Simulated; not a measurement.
# SiC (F-43m): Mg_i (void), q = 0

How does the lattice of SiC (F-43m) respond to Mg_i (void) at charge 0, and which states lie at the filling edge? The model is a cell of 54 host atoms with 1 Mg put in.

Main program and level: unnamed code; plane-wave PAW DFT, r2SCAN; relaxation and single points of a defect supercell.

## 1. Set-up

The cell holds 55 atoms: 27 Si, 27 C and 1 Mg. Its edges and angles: a = 9.242 Å, b = 9.242 Å, c = 9.242 Å, α = 60.0°, β = 60.0°, γ = 60.0°. It derives from SiC (space group F-43m). Nearest the centre at fractional (0.250, 0.250, 0.917): Mg55 at 0.00 Å, Si25 at 1.89 Å, Si7 at 1.89 Å, Si19 at 1.89 Å, Si29 at 1.89 Å, C20 at 2.18 Å, C8 at 2.18 Å, C2 at 2.18 Å.

The host's dielectric constants go in as inputs: 7.06 for the electrons alone, 10.43 with the ions, computed on the host (DFPT, PBEsol, on the r2SCAN cell), and a cell off the functional's own equilibrium shifts the ionic part.

The cell's shortest repeat is 9.2 Å.

The total moment is held at 2 μB.

## 2. Geometry, r2SCAN

Each atom starts 0.05 Å or so off its site in a random direction: a symmetric start keeps its symmetry, and would miss off-centre moves and Jahn–Teller distortions. Forces are taken on a 2×2×2 shifted mesh. The moment is locked at 2 μB to get this spin state; other moments, where tried, are runs of their own.

The input, q0_M2.relax/input.yaml:

```yaml
crystal:
  lattice:
    - [0.0, 6.53488873, 6.53488873]
    - [6.53488873, 0.0, 6.53488873]
    - [6.53488873, 6.53488873, 0.0]
  atoms:
    - { symbol: Si, position: [0.0, 0.0, 0.0] }
    - { symbol: C, position: [0.08333333, 0.08333333, 0.08333333] }
    - { symbol: Si, position: [0.0, 0.0, 0.33333333] }
    - { symbol: C, position: [0.08333333, 0.08333333, 0.41666667] }
    - { symbol: Si, position: [0.0, 0.0, 0.66666667] }
    - { symbol: C, position: [0.08333333, 0.08333333, 0.75] }
    - { symbol: Si, position: [0.0, 0.33333333, 0.0] }
    - { symbol: C, position: [0.08333333, 0.41666667, 0.08333333] }
    - { symbol: Si, position: [0.0, 0.33333333, 0.33333333] }
    - { symbol: C, position: [0.08333333, 0.41666667, 0.41666667] }
    - { symbol: Si, position: [0.0, 0.33333333, 0.66666667] }
    - { symbol: C, position: [0.08333333, 0.41666667, 0.75] }
    - { symbol: Si, position: [0.0, 0.66666667, 0.0] }
    - { symbol: C, position: [0.08333333, 0.75, 0.08333333] }
    - { symbol: Si, position: [0.0, 0.66666667, 0.33333333] }
    - { symbol: C, position: [0.08333333, 0.75, 0.41666667] }
    - { symbol: Si, position: [0.0, 0.66666667, 0.66666667] }
    - { symbol: C, position: [0.08333333, 0.75, 0.75] }
    - { symbol: Si, position: [0.33333333, 0.0, 0.0] }
    - { symbol: C, position: [0.41666667, 0.08333333, 0.08333333] }
    - { symbol: Si, position: [0.33333333, 0.0, 0.33333333] }
    - { symbol: C, position: [0.41666667, 0.08333333, 0.41666667] }
    - { symbol: Si, position: [0.33333333, 0.0, 0.66666667] }
    - { symbol: C, position: [0.41666667, 0.08333333, 0.75] }
    - { symbol: Si, position: [0.33333333, 0.33333333, 0.0] }
    - { symbol: C, position: [0.41666667, 0.41666667, 0.08333333] }
    - { symbol: Si, position: [0.33333333, 0.33333333, 0.33333333] }
    - { symbol: C, position: [0.41666667, 0.41666667, 0.41666667] }
    - { symbol: Si, position: [0.33333333, 0.33333333, 0.66666667] }
    - { symbol: C, position: [0.41666667, 0.41666667, 0.75] }
    - { symbol: Si, position: [0.33333333, 0.66666667, 0.0] }
    - { symbol: C, position: [0.41666667, 0.75, 0.08333333] }
    - { symbol: Si, position: [0.33333333, 0.66666667, 0.33333333] }
    - { symbol: C, position: [0.41666667, 0.75, 0.41666667] }
    - { symbol: Si, position: [0.33333333, 0.66666667, 0.66666667] }
    - { symbol: C, position: [0.41666667, 0.75, 0.75] }
    - { symbol: Si, position: [0.66666667, 0.0, 0.0] }
    - { symbol: C, position: [0.75, 0.08333333, 0.08333333] }
    - { symbol: Si, position: [0.66666667, 0.0, 0.33333333] }
    - { symbol: C, position: [0.75, 0.08333333, 0.41666667] }
    - { symbol: Si, position: [0.66666667, 0.0, 0.66666667] }
    - { symbol: C, position: [0.75, 0.08333333, 0.75] }
    - { symbol: Si, position: [0.66666667, 0.33333333, 0.0] }
    - { symbol: C, position: [0.75, 0.41666667, 0.08333333] }
    - { symbol: Si, position: [0.66666667, 0.33333333, 0.33333333] }
    - { symbol: C, position: [0.75, 0.41666667, 0.41666667] }
    - { symbol: Si, position: [0.66666667, 0.33333333, 0.66666667] }
    - { symbol: C, position: [0.75, 0.41666667, 0.75] }
    - { symbol: Si, position: [0.66666667, 0.66666667, 0.0] }
    - { symbol: C, position: [0.75, 0.75, 0.08333333] }
    - { symbol: Si, position: [0.66666667, 0.66666667, 0.33333333] }
    - { symbol: C, position: [0.75, 0.75, 0.41666667] }
    - { symbol: Si, position: [0.66666667, 0.66666667, 0.66666667] }
    - { symbol: C, position: [0.75, 0.75, 0.75] }
    - { symbol: Mg, position: [0.25, 0.25, 0.916667] }
  host:
    repeats: [3, 3, 3]
    atoms:
      - { symbol: Si, position: [0.0, 0.0, 0.0] }
      - { symbol: C, position: [0.25, 0.25, 0.25] }
basis:
  ecutwfc: 500
  xc_grid: 2
hamiltonian:
  xc: r2scan
  pseudopotentials: { kind: paw, paw: { folder: soft_1 } }
kpoints:
  mp_grid: { grid: [2, 2, 2], shift: [0.5, 0.5, 0.5] }
magnetization:
  spin_polarized: true
  initial_magnetization: 2
  spin_locking: { lock_magnetization: hard }
scf:
  occupations: { method: fixed }
  max_iter: 80
output:
  forces: true
  charged_corrections:
    epsilon: 7.06
    static_epsilon: 10.43
    defect_position: [0.25, 0.25, 0.916667]
relax:
  f_tol: 0.02
  max_steps: 80
  random_displacement: { amplitude: 0.05, seed: 623 }
checkpoint:
  write: "../q0_M2.relax.run"
  compress: false
  write_wavefunctions: true
  write_every: 100000
```

On the command line:

```console
$ dft run input.yaml --threads 4 --pin off --max-ram 7536MiB --backend cpu --events-out ev --progress --plain --runs-dir out
```

Numbers of over 12 decimals in the logs are rounded to 6 here.

The log of the run:

```text
[... repeated set-up lines and file paths are left out, and long positions are rounded to six places ...]
Warning: This run holds its total moment fixed (magnetization.spin_locking.lock_magnetization: hard) and mixes its density by anderson or broyden (scf.mixing.algorithm, typed or taken by auto). [...]
Engine: dft, aarch64-unknown-linux-gnu
Pseudopotentials: kind: paw
Pseudopotential: Si, paw, valence charge 4, recommended cutoff 500 eV (meta_gga), soft_1/Si.paw
Pseudopotential: C, paw, valence charge 4, recommended cutoff 500 eV (meta_gga), soft_1/C.paw
Pseudopotential: Mg, paw, valence charge 10, recommended cutoff 500 eV (meta_gga), soft_1/Mg.paw
Functional definition: r2SCAN
  parameter k0 = 0.174
  parameter k1 = 0.065
  parameter a1 = 4.9479
  exchange = r2scan_x(k0 = k0, k1 = k1, a1 = a1)
  correlation = r2scan_c
Crystal: 55 atoms, lattice volume = 558.142 Å³
Basis set: ecut = 500 eV, 14163 PW (Γ), exchange–correlation on 144×144×144 points (8 copies of the dense FFT grid, shifted against one another)
Bands: 169, of which v1, the nominal top of the filled ones, is band 113 counted from 1 (112 counted from 0)
Symmetry: 1 space group operations
k-points: 4 of 8 (time reversal used)
Non-local potential: Si, projectors of the file, l = 0: 2, l = 1: 2, l = 2: 1
Non-local potential: C, projectors of the file, l = 0: 2, l = 1: 2, l = 2: 1
Non-local potential: Mg, projectors of the file, l = 0: 3, l = 1: 2, l = 2: 1
PAW form: soft (Blöchl's): semilocal exchange-correlation on the pseudo side does not see the compensation charge
PAW frozen core: Si, regenerated for the run's functional (the file was generated under x = pbe(κ = 0.804, μ = 0.219515), c = pbe(β = 0.066725))
PAW frozen core: C, regenerated for the run's functional (the file was generated under x = pbe(κ = 0.804, μ = 0.219515), c = pbe(β = 0.066725))
PAW frozen core: Mg, regenerated for the run's functional (the file was generated under x = pbe(κ = 0.804, μ = 0.219515), c = pbe(β = 0.066725))
PAW one-centre angular grid: Si, 302 points (default); XC on 160 Gauss nodes
PAW one-centre angular grid: C, 302 points (default); XC on 219 of its mesh's 2255 points in the sphere
PAW one-centre angular grid: Mg, 302 points (default); XC on 224 Gauss nodes
Initial density: superposition of atomic densities (chi_scale 0.1, normalization cell, long waves kept (reshape's long-wave potential 0.20 eV rms))
Starting moments: Σ|m| = 2 μB on 55 of 55 sites
Initial wavefunctions: pseudopotential atomic-orbital guess
Functional: x = r2scan, c = r2scan; τ floored in thin density (d = 2e-4 eV/Å³)
SCF iter   1: F=—  HF=-26010.039686 eV  |F-HF|=—  |Δ(HF+E_count)|=         —  Δρ=7.16e-2 (↑6.98e-2 ↓7.16e-2)  dr2=1.40e2  dr2_τ=3.68e0  dr2_m=3.38e-2  M=2.000 μB ∫|m|=2.000 μB  β_m=1.20  ethr=3.10e-3  ⟨swp⟩=5.2  Hψ=4712  notcnv=0  defer=405
preconditioner: auto → Resta (q_TF=auto, 2.347 Å⁻¹)  ε∞=3.9  [insulator: Δε(μ)=0.000 eV  Ē_g=13.638 eV  n_scr=112 (ndim 8)  ℏωp=23.2 eV  f_vac=0.000  ε∞_Penn≈3.9]
spin=Collinear: Resta preconditioning applied to the charge; magnetization (m = ρ↑ − ρ↓) channel mixes plain (no charge-response kernel on spin).
SCF iter   2: F=—  HF=-25983.045785 eV  |F-HF|=—  |Δ(HF+E_count)|=    2.70e1  Δρ=4.19e-2 (↑4.14e-2 ↓4.19e-2)  dr2=4.75e1  dr2_τ=1.80e-1  dr2_m=3.01e-3  M=2.000 μB ∫|m|=2.022 μB  β_m=1.20  ethr=3.10e-3  ⟨swp⟩=3.0  Hψ=2382  notcnv=0  defer=418  κ⁻¹=1.0e0(r=1)
SCF iter   3: F=—  HF=-25973.752018 eV  |F-HF|=—  |Δ(HF+E_count)|=    9.29e0  Δρ=1.56e-2 (↑1.56e-2 ↓1.56e-2)  dr2=3.84e0  dr2_τ=1.78e-2  dr2_m=4.29e-3  M=2.000 μB ∫|m|=2.086 μB  β_m=1.20  ethr=3.10e-3  ⟨swp⟩=3.0  Hψ=2172  notcnv=0  defer=413  κ⁻¹=6.4e-2(r=2)
SCF iter   4: F=—  HF=-25974.126083 eV  |F-HF|=—  |Δ(HF+E_count)|=   3.74e-1  Δρ=1.03e-2 (↑1.03e-2 ↓1.03e-2)  dr2=1.32e0  dr2_τ=7.20e-3  dr2_m=3.77e-4  M=2.000 μB ∫|m|=2.060 μB  β_m=1.20  ethr=1.70e-3  ⟨swp⟩=3.4  Hψ=1999  notcnv=0  defer=427  κ⁻¹=3.5e-3(r=3)
SCF iter   5: F=—  HF=-25974.336741 eV  |F-HF|=—  |Δ(HF+E_count)|=   2.11e-1  Δρ=1.23e-3 (↑1.17e-3 ↓1.23e-3)  dr2=2.72e-2  dr2_τ=3.37e-4  dr2_m=1.28e-3  M=2.000 μB ∫|m|=2.030 μB  β_m=1.20  ethr=5.85e-4  ⟨swp⟩=3.2  Hψ=1838  notcnv=0  defer=426  κ⁻¹=1.5e-4(r=4)
SCF iter   6: F=—  HF=-25974.348790 eV  |F-HF|=—  |Δ(HF+E_count)|=   1.20e-2  Δρ=6.95e-4 (↑6.91e-4 ↓6.95e-4)  dr2=9.17e-3  dr2_τ=4.21e-5  dr2_m=5.95e-5  M=2.000 μB ∫|m|=2.037 μB  β_m=1.20  ethr=1.20e-5  ⟨swp⟩=3.5  Hψ=1889  notcnv=0  defer=432  κ⁻¹=5.6e-5(r=5)
SCF iter   7: F=—  HF=-25974.349295 eV  |F-HF|=—  |Δ(HF+E_count)|=   5.05e-4  Δρ=3.94e-4 (↑3.71e-4 ↓3.94e-4)  dr2=1.94e-3  dr2_τ=1.53e-5  dr2_m=3.18e-5  M=2.000 μB ∫|m|=2.043 μB  β_m=1.20  ethr=4.06e-6  ⟨swp⟩=2.8  Hψ=2221  notcnv=0  defer=432  κ⁻¹=1.8e-5(r=6)
SCF iter   8: F=—  HF=-25974.350118 eV  |F-HF|=—  |Δ(HF+E_count)|=   8.23e-4  Δρ=1.92e-4 (↑1.91e-4 ↓1.92e-4)  dr2=4.64e-4  dr2_τ=3.41e-6  dr2_m=7.94e-6  M=2.000 μB ∫|m|=2.040 μB  β_m=1.20  ethr=8.59e-7  ⟨swp⟩=2.0  Hψ=1856  notcnv=0  defer=432  κ⁻¹=3.4e-6(r=7)
SCF iter   9: F=—  HF=-25974.350317 eV  |F-HF|=—  |Δ(HF+E_count)|=   1.99e-4  Δρ=8.49e-5 (↑8.49e-5 ↓8.47e-5)  dr2=1.04e-4  dr2_τ=5.20e-7  dr2_m=1.82e-6  M=2.000 μB ∫|m|=2.039 μB  β_m=1.20  ethr=2.06e-7  ⟨swp⟩=2.4  Hψ=1939  notcnv=0  defer=432  κ⁻¹=1.2e-6(r=8)
SCF iter  10: F=—  HF=-25974.350377 eV  |F-HF|=—  |Δ(HF+E_count)|=   5.95e-5  Δρ=2.45e-5 (↑2.15e-5 ↓2.45e-5)  dr2=8.63e-6  dr2_τ=5.37e-8  dr2_m=4.76e-7  M=2.000 μB ∫|m|=2.039 μB  β_m=1.20  ethr=4.42e-9  ⟨swp⟩=3.0  Hψ=4535  notcnv=0  κ⁻¹=4.1e-7(r=8)
SCF iter  11: F=—  HF=-25974.350381 eV  |F-HF|=—  |Δ(HF+E_count)|=   3.89e-6  Δρ=1.22e-5 (↑1.20e-5 ↓1.22e-5)  dr2=3.04e-6  dr2_τ=1.20e-8  dr2_m=4.00e-8  M=2.000 μB ∫|m|=2.039 μB  β_m=1.20  ethr=3.82e-9  ⟨swp⟩=4.0  Hψ=3321  notcnv=0  κ⁻¹=6.1e-7(r=8)
SCF iter  12: F=-25974.350381 eV  HF=-25974.350381 eV  |F-HF|=1.18e-7  |Δ(HF+E_count)|=   1.93e-9  Δρ=6.04e-6 (↑5.97e-6 ↓6.04e-6)  dr2=6.25e-7  dr2_τ=3.38e-9  dr2_m=1.13e-8  M=2.000 μB ∫|m|=2.039 μB  ethr=1.35e-9  ⟨swp⟩=3.5  Hψ=3177  notcnv=0
SCF 1 converged in 12 iterations: F = -25974.350381 eV  dr2 = 6.25e-7
  greatest PAW one-centre occupation: 1.000 electrons in one spin orbital (limit 2), on the Mg atom at site 54 (counted from 0), in its partial waves of l = 1
relax step   1: F+E_penalty+E_count = -25974.35038062 eV  Δ(F+E_penalty+E_count) = +0.000e0 eV  max|allowed force component| = 1.033e1 eV/Å  Δτ_max = 0.0000 Å  (12 SCF iters, dr2 threshold 1.00e-5 eV, accepted)
[... the SCF cycles and remarks between the steps are left out from here to the last step ...]
relax step   2: F+E_penalty+E_count = -25981.70656718 eV  Δ(F+E_penalty+E_count) = -7.356e0 eV  max|allowed force component| = 3.501e0 eV/Å  Δτ_max = 0.1968 Å  (8 SCF iters, dr2 threshold 1.00e-4 eV, accepted)
relax step   3: F+E_penalty+E_count = -25982.84869128 eV  Δ(F+E_penalty+E_count) = -1.142e0 eV  max|allowed force component| = 1.909e-1 eV/Å  Δτ_max = 0.1043 Å  (8 SCF iters, dr2 threshold 1.00e-4 eV, accepted)
relax step   4: F+E_penalty+E_count = -25982.85671455 eV  Δ(F+E_penalty+E_count) = -8.023e-3 eV  max|allowed force component| = 5.809e-2 eV/Å  Δτ_max = 0.0083 Å  (8 SCF iters, dr2 threshold 2.28e-6 eV, accepted)
relax step   5: F+E_penalty+E_count = -25982.85747133 eV  Δ(F+E_penalty+E_count) = -7.568e-4 eV  max|allowed force component| = 3.952e-2 eV/Å  Δτ_max = 0.0041 Å  (8 SCF iters, accepted)
relax step   6: F+E_penalty+E_count = -25982.85531304 eV  Δ(F+E_penalty+E_count) = +2.158e-3 eV  max|allowed force component| = 1.244e-1 eV/Å  Δτ_max = 0.0091 Å  (8 SCF iters, rejected (line search))
relax step   7: F+E_penalty+E_count = -25982.85795686 eV  Δ(F+E_penalty+E_count) = -4.855e-4 eV  max|allowed force component| = 2.038e-2 eV/Å  Δτ_max = 0.0045 Å  (8 SCF iters, accepted)
SCF iter   1: F=—  HF=-25982.858266 eV  |F-HF|=—  |Δ(HF+E_count)|=         —  Δρ=6.64e-5 (↑6.41e-5 ↓6.64e-5)  dr2=8.38e-5  dr2_τ=2.01e-5  dr2_m=1.29e-6  M=2.000 μB ∫|m|=2.044 μB  β_m=1.20  ethr=4.79e-7  ⟨swp⟩=5.0  Hψ=2674  notcnv=0  defer=431
SCF iter   2: F=—  HF=-25982.858075 eV  |F-HF|=—  |Δ(HF+E_count)|=   1.91e-4  Δρ=4.76e-5 (↑4.76e-5 ↓4.70e-5)  dr2=4.33e-5  dr2_τ=1.20e-7  dr2_m=5.14e-8  M=2.000 μB ∫|m|=2.044 μB  β_m=1.20  ethr=3.71e-8  ⟨swp⟩=2.0  Hψ=2292  notcnv=0  defer=431  κ⁻¹=1.0e0(r=1)
SCF iter   3: F=—  HF=-25982.858072 eV  |F-HF|=—  |Δ(HF+E_count)|=   3.05e-6  Δρ=2.35e-5 (↑2.29e-5 ↓2.35e-5)  dr2=8.85e-6  dr2_τ=4.01e-8  dr2_m=2.76e-8  M=2.000 μB ∫|m|=2.044 μB  β_m=1.20  ethr=1.92e-8  ⟨swp⟩=2.4  Hψ=1838  notcnv=0  defer=431  κ⁻¹=2.7e-1(r=2)
SCF iter   4: F=—  HF=-25982.858073 eV  |F-HF|=—  |Δ(HF+E_count)|=   6.46e-7  Δρ=7.63e-6 (↑7.55e-6 ↓7.63e-6)  dr2=9.49e-7  dr2_τ=3.54e-9  dr2_m=8.24e-9  M=2.000 μB ∫|m|=2.044 μB  β_m=1.20  ethr=3.92e-9  ⟨swp⟩=2.0  Hψ=1852  notcnv=0  defer=431  κ⁻¹=8.4e-3(r=3)
SCF iter   5: F=—  HF=-25982.858073 eV  |F-HF|=—  |Δ(HF+E_count)|=   2.19e-7  Δρ=3.40e-6 (↑3.40e-6 ↓3.17e-6)  dr2=1.38e-7  dr2_τ=6.26e-10  dr2_m=7.12e-9  M=2.000 μB ∫|m|=2.044 μB  β_m=1.20  ethr=4.20e-10  ⟨swp⟩=2.0  Hψ=1725  notcnv=0  defer=431  κ⁻¹=2.7e-3(r=4)
SCF iter   6: F=—  HF=-25982.858073 eV  |F-HF|=—  |Δ(HF+E_count)|=   7.38e-8  Δρ=1.65e-6 (↑1.53e-6 ↓1.65e-6)  dr2=3.76e-8  dr2_τ=1.94e-10  dr2_m=8.79e-10  M=2.000 μB ∫|m|=2.044 μB  β_m=1.20  ethr=4.42e-11  ⟨swp⟩=3.9  Hψ=3547  notcnv=0  κ⁻¹=5.0e-4(r=5)
SCF iter   7: F=-25982.858073 eV  HF=-25982.858073 eV  |F-HF|=2.31e-9  |Δ(HF+E_count)|=   1.59e-8  Δρ=6.89e-7 (↑6.89e-7 ↓6.85e-7)  dr2=8.01e-9  dr2_τ=4.22e-11  dr2_m=1.26e-10  M=2.000 μB ∫|m|=2.044 μB  ethr=1.66e-11  ⟨swp⟩=3.4  Hψ=3167  notcnv=0
SCF 8 converged in 7 iterations: F = -25982.858073 eV  dr2 = 8.01e-9
relax step   8: F+E_penalty+E_count = -25982.85807329 eV  Δ(F+E_penalty+E_count) = -1.164e-4 eV  max|allowed force component| = 4.244e-3 eV/Å  Δτ_max = 0.0035 Å  (7 SCF iters, accepted)
NSCF: frozen V_eff on 4 k-points
the band table was solved once a step of the walk had ended and its energy, with any forces and stress, was formed, with the checks that follow a solve (7949 applications of the Hamiltonian). They found nothing against the state; [...]
iter 1 solved again at ethr=3.54e-12 eV; its pass at ethr=3.10e-3 eV (dr2=8.00e-9 eV) is discarded
SCF iter   1: F=—  HF=-25982.858073 eV  |F-HF|=—  |Δ(HF+E_count)|=         —  Δρ=6.88e-7 (↑6.88e-7 ↓6.85e-7)  dr2=8.00e-9  dr2_τ=4.22e-11  dr2_m=1.25e-10  M=2.000 μB ∫|m|=2.044 μB  β_m=1.20  ethr=3.54e-12  ⟨swp⟩=1.0  Hψ=3776  notcnv=0
SCF iter   2: F=-25982.858073 eV  HF=-25982.858073 eV  |F-HF|=1.62e-9  |Δ(HF+E_count)|=   1.88e-9  Δρ=5.04e-7 (↑4.98e-7 ↓5.04e-7)  dr2=4.22e-9  dr2_τ=2.12e-11  dr2_m=6.04e-12  M=2.000 μB ∫|m|=2.044 μB  ethr=3.54e-12  ⟨swp⟩=2.4  Hψ=2291  notcnv=0
SCF 9 converged in 2 iterations: F = -25982.858073 eV  dr2 = 4.22e-9
NSCF: frozen V_eff on 4 k-points
the band table was solved once a step of the walk had ended and its energy, with any forces and stress, was formed, with the checks that follow a solve (4968 applications of the Hamiltonian). They found nothing against the state; [...]
SCF converged after 2 iterations
Stability not checked: this state was not tested for a lower state beside it, because the mixer in use, unlike msr1, does not test its closes by its own steps (another_mixer; see scf.mixing.algorithm and scf.lower_state_search)
Magnetization: 2.0000 μB (114.0000 up, 112.0000 down)
Absolute magnetization: 2.0472 μB (∫|ρ↑−ρ↓|, with the PAW one-centre terms)
Spin contamination: 0.0035 ħ² per cell (⟨S²⟩ above its minimum at these occupations)
Per-site moments (μB) at R_I (Å): [(0.00737604, 0.774185), (0.00691623, 0.783165), (0.00716289, 0.775181), [... 52 left out ...]
Free energy (F): -25982.858073 eV
Harris-Foulkes:  -25982.858073 eV  (|F-HF|=1.62e-9)
Internal energy: -25982.858073 eV  (E = F + TS)
E sigma→0 (E₀):  -25982.858073 eV
Fermi energy:    12.302484 (↑ 12.759847, ↓ 9.548932) eV
--- Per-component energies (eV) ---
  E_band       = 421.518974
  E_kinetic    = 3704.854801
  E_local      = -4586.404113  (includes V_loc(G=0)·N_el)
  E_nonlocal   = 1385.823838
  E_hartree    = 1650.612982
  E_xc         = -2772.616711
  E_vxc        = -3230.182215  (∫ρ·V_xc dr)
  E_paw        = -17039.559549  (= ΣΔE_a)
  E_vpaw       = -305.008447  (= ΣTr[D̂ρ^β])
  E_aug_tail   = 0.000369  (compensation charges beyond the density's cutoff)
  E_vtau       = 151.208822  (kinetic-family band-sum trace: ∫τ·v_τ [+ j·A + Jᵃ·Aᵃ] dr)
  E_ewald      = -8322.810893
  E_core_change = -2.758797  (= ΣΔE_core)
  E_smearing   = -0.000000  (= −TS)
  E_closure    = 0.000000  (closes the sum)
  Σ components = -25982.858073   (vs F -25982.858073, Δ=0.00e0)
--- Forces (eV/Å), atoms counted from 1 ---
  atom   1  Si     0.00021603    -0.00044739    -0.00157819
  atom   2  C      0.00006729     0.00131129    -0.00047230
  [... 4 atoms left out ...]
  atom   7  Si     0.00174986    -0.00247496     0.00074460
  atom   8  C     -0.00104979     0.00096225    -0.00055932
  [... 10 atoms left out ...]
  atom  19  Si    -0.00177835     0.00061861     0.00062706
  atom  20  C     -0.00001012     0.00041867    -0.00065656
  [... 3 atoms left out ...]
  atom  24  C      0.00062388     0.00082471    -0.00041614
  atom  25  Si    -0.00008740    -0.00328386    -0.00080143
  [... 3 atoms left out ...]
  atom  29  Si    -0.00076748    -0.00149723    -0.00056974
  atom  30  C      0.00022788     0.00073647    -0.00028985
  [... 24 atoms left out ...]
  atom  55  Mg    -0.00050851    -0.00417699    -0.00109717
  max |Σ_I F_I| component: 7.29e-3 eV/Å
--- Band table (eV; the first three rows and the last of 8) ---
  k-point 0 ↑: bands = ["-68.1159", "-33.2646", "-33.2645", "-33.2630", [... 161 left out ...] "18.4869", "18.5480", "18.7977", "18.7978"]
  k-point 1 ↑: bands = ["-68.1159", "-33.2646", "-33.2645", "-33.2630", [... 161 left out ...] "18.2837", "18.3339", "18.4904", "18.4936"]
  [... further k-points left out ...]
--- Relaxed structure (8 steps of the walk, 7 accepted, 0 SCFs on fresh bases) ---
  F+E_penalty+E_count = -25982.85807329 eV   max|allowed force component| = 4.244e-3 eV/Å
  atoms:
    - { symbol: Si, position: [0.000442, 0.001191, -0.002528] }
    - { symbol: C, position: [0.084372, 0.085131, 0.081335] }
    [... 4 atoms left out ...]
    - { symbol: Si, position: [-0.032671, 0.346021, 0.010347] }
    - { symbol: C, position: [0.084629, 0.417256, 0.081537] }
    [... 10 atoms left out ...]
    - { symbol: Si, position: [0.345273, -0.031930, 0.010351] }
    - { symbol: C, position: [0.416511, 0.085369, 0.081542] }
    [... 3 atoms left out ...]
    - { symbol: C, position: [0.416301, 0.085136, 0.749408] }
    - { symbol: Si, position: [0.344853, 0.345552, 0.009879] }
    [... 3 atoms left out ...]
    - { symbol: Si, position: [0.345315, 0.346060, 0.632344] }
    - { symbol: C, position: [0.416513, 0.417257, 0.749655] }
    [... 24 atoms left out ...]
    - { symbol: Mg, position: [0.250394, 0.251116, 0.915402] }
```

Elapsed: 9 min, on 4 threads of Arm Neoverse V1, shared host; peak memory 3.4 GiB; 35 min of CPU time.

(Continued in part 2 of 2.)

[Logs are printed without paths, hosts, clocks, repeated set-up lines and the standing remarks that a program may print on its own settings, such as how far it seeks lower states.]

[Hosts, paths, dates, database ids (printed as entryN), source tags and the programs' standing remarks are cut or masked in the printed files.]

[A defect's name tells the site on which it was built; relaxed atoms can leave that site.]

[For some hosts the program warned that the k-mesh of the response run may be too coarse for force constants and the static dielectric constant; such warnings are not shown here.]
